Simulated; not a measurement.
CsS3I (R3m):

```
CELL_PARAMETERS angstrom
3.72294 2.14944 3.75574
-3.72294 2.14944 3.75574
0.00000 -4.29888 3.75574
ATOMIC_POSITIONS crystal
Cs 0.51288 0.51288 0.51288
I 0.97724 0.97724 0.97724
S 0.56325 0.06917 0.06917
S 0.06917 0.06917 0.56325
S 0.06917 0.56325 0.06917
```

How large are the leading components of χ(2) far below the gap, by density functional theory with PBE, without spin-orbit coupling?

By program:

| component | unnamed code, PBE, with local fields (pm/V) |
| --- | --- |
| xxy | 87.2 |
| xxz | 75.1 |
| yyy | 87.2 |
| yyz | 75.1 |
| zzz | 101.3 |

Sizes are given without sign. The space group R3m has no centre of inversion. A semilocal gap that is too small makes χ(2) too large.

Note: cells built here by substitution need not match a known phase.

What the underlying runs cost (PBE, CsS3I, 5 atoms, k-mesh 4×4×4, cutoff 420 eV), all on 2 threads of Intel Xeon Platinum 8488C (Sapphire Rapids), shared host:

| run | wall time |
| --- | --- |
| cell relaxation | 46 s |
| SCF and bands | 15 s |
| dielectric response | 10 min |

[Logs are printed without paths, hosts, clocks, repeated set-up lines and the standing remarks that a program may print on its own settings, such as how far it seeks lower states.]
